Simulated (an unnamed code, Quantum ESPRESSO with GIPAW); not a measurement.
# From a shielding tensor to span, skew and asymmetry: 15N in Sr2HN

A GIPAW calculation (PBE, plane-wave PAW, Quantum ESPRESSO with GIPAW in a patched development version; no macroscopic shape term) gives this shielding tensor, in ppm and Cartesian axes, for one N site of Sr2HN (atom 3; bound to Sr6; site symmetry -3m):

```
   -480.27        0.00        0.00
      0.00     -480.27        0.00
      0.00        0.00     -522.00
```

The cell is the R-3m form of a database entry, atoms relaxed, static and at 0 K.

**Task.** Find the isotropic shielding, the principal values, span and skew, and the reduced anisotropy and asymmetry.

1. The isotropic value is a third of the trace: (-480.27 − 480.27 − 522.00) / 3 = -494.2 ppm.

2. Line positions depend to first order on the symmetric part alone, (σ + σᵀ)/2, which here differs from the tensor by rounding at most. Less the isotropic value it is

```
     13.91        0.00        0.00
      0.00       13.91        0.00
      0.00        0.00      -27.82
```

3. For this traceless matrix D, let p = tr(D²)/6 = 193.5 and q = det(D)/2 = -2691. With φ = arccos(q / p^(3/2)) / 3 = 60.00°, the eigenvalues are 2√p cos(φ + 120°·m): 13.9, 13.9 and -27.8. So σ11 = -522.0, σ22 = -480.3 and σ33 = -480.3 ppm.

4. Span Ω = σ33 − σ11 = 41.7 ppm. Skew κ = 3(σ_iso − σ22)/Ω = -1.00.

5. In the Haeberlen order, zz is the value farthest from σ_iso (-522.0), yy the nearest (-480.3). The reduced anisotropy is σ_zz − σ_iso = -27.8 ppm and η = (σ_yy − σ_xx)/(σ_zz − σ_iso) = 0.00. η = 0 and κ = ±1 follow from the axis through the site.

6. From the shielding alone, a static powder pattern of a rigid site is 41.7 ppm wide, with its peak 0.0 ppm from the most shielded edge; dipolar coupling to nearby protons would widen it unless decoupled.

Measured cost of this study's runs, whether or not they are used above (PBE, Sr2HN, 4 atoms, k-mesh 7×7×7, cutoff 55 Ry), all on 2 MPI ranks of Arm Neoverse V1, shared host:

| program | run | wall time |
| --- | --- | --- |
| Quantum ESPRESSO's pw.x | SCF | 87 s |
| Quantum ESPRESSO's gipaw.x | NMR shieldings | 21 min |

Each time is that of one step. Some steps read the files of earlier runs, which need not all be listed here.

[Banner, clock, file and message-heading lines were taken out of the pw.x and gipaw.x logs.]

[Logs are printed without paths, hosts, clocks, repeated set-up lines and the standing remarks that a program may print on its own settings, such as how far it seeks lower states.]

[Hosts, paths, dates, database ids (printed as entryN), source tags and the programs' standing remarks are cut or masked in the printed files.]

[This study's Quantum ESPRESSO runs used a patched development version (8.0dev).]
